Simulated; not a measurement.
## HfO2 (P2_1/c): energy less the reference against strain, fitted and tested on a withheld row

System: HfO2 (P2_1/c), 8 O and 4 Hf in the cell. From the study “HfO2 (P2_1/c) under biaxial strain in the (001) plane, that of a and b”.

Method: DFT LDA, scalar-relativistic, plane waves, PAW; PAW set soft_1. Settings shared by all rows: cutoff 420 eV, 4×4×4 k-mesh. Spin-orbit coupling is left out, which can matter for the heavy elements here. The PAW files were made for PBE; the program adapts parts of them to the functional of the run, but their partial waves stay those of PBE, an approximation that was not tested in this session. Only the zone centre was solved, so an instability at another wavevector cannot show here.

Stress is positive in compression; energies are extrapolated to zero smearing, and E0 is that at rest; the axis is the normal of the plane; the edges not held and the atoms are relaxed in each cell.

Results; the value marked ? is withheld:

```
strain (%)  energy less the reference (meV/atom)
        -4                                 51.67
        -3                                 28.95
        -2                                 12.77
        -1                                     ?
         0                                  0.00
         1                                  3.08
         2                                 12.11
         3                                 26.72
         4                                 46.61
```

Fit the rows given and predict the energy less the reference at strain = -1 %.

**Law.** Counted from rest, the energy starts with the square of the strain, and a cubic term holds the first anharmonic part. In symbols, E = c2 x² + c3 x³, x in %, with energy less the reference in meV/atom.

**Fit.** Least squares on 7 rows gives c2 = 3.078 and c3 = -0.039813.

| strain (%) | computed | fit | computed − fit |
| --- | --- | --- | --- |
| -4 | 51.67 | 51.796 | -0.126 |
| -3 | 28.95 | 28.777 | 0.173 |
| -2 | 12.77 | 12.631 | 0.139 |
| 1 | 3.08 | 3.038 | 0.042 |
| 2 | 12.11 | 11.993 | 0.117 |
| 3 | 26.72 | 26.627 | 0.093 |
| 4 | 46.61 | 46.700 | -0.090 |

The cubic term is negative, so stretching costs less than compression of the same size.

**Prediction.** At strain = -1 % the law predicts 3.118 meV/atom. The computed value is 3.16 meV/atom, 0.042 above the prediction. The row lies between fitted rows, so this is an interpolation. The miss is smaller than the rms residual of the fit, 0.118.

Wall times in the study that this comes from, which may hold more runs than are used here (LDA, HfO2, 12 atoms, k-mesh 4×4×4, cutoff 420 eV), all on 8 threads of Arm Neoverse V2, shared host:

| run | runs | wall time |
| --- | --- | --- |
| cell relaxation | 10 | 23 to 48 s each |
| DFPT phonons | 9 | 2.8 to 3 min each |

[Logs are printed without paths, hosts, clocks, repeated set-up lines and the standing remarks that a program may print on its own settings, such as how far it seeks lower states.]

[Hosts, paths, dates, database ids (printed as entryN), source tags and the programs' standing remarks are cut or masked in the printed files.]
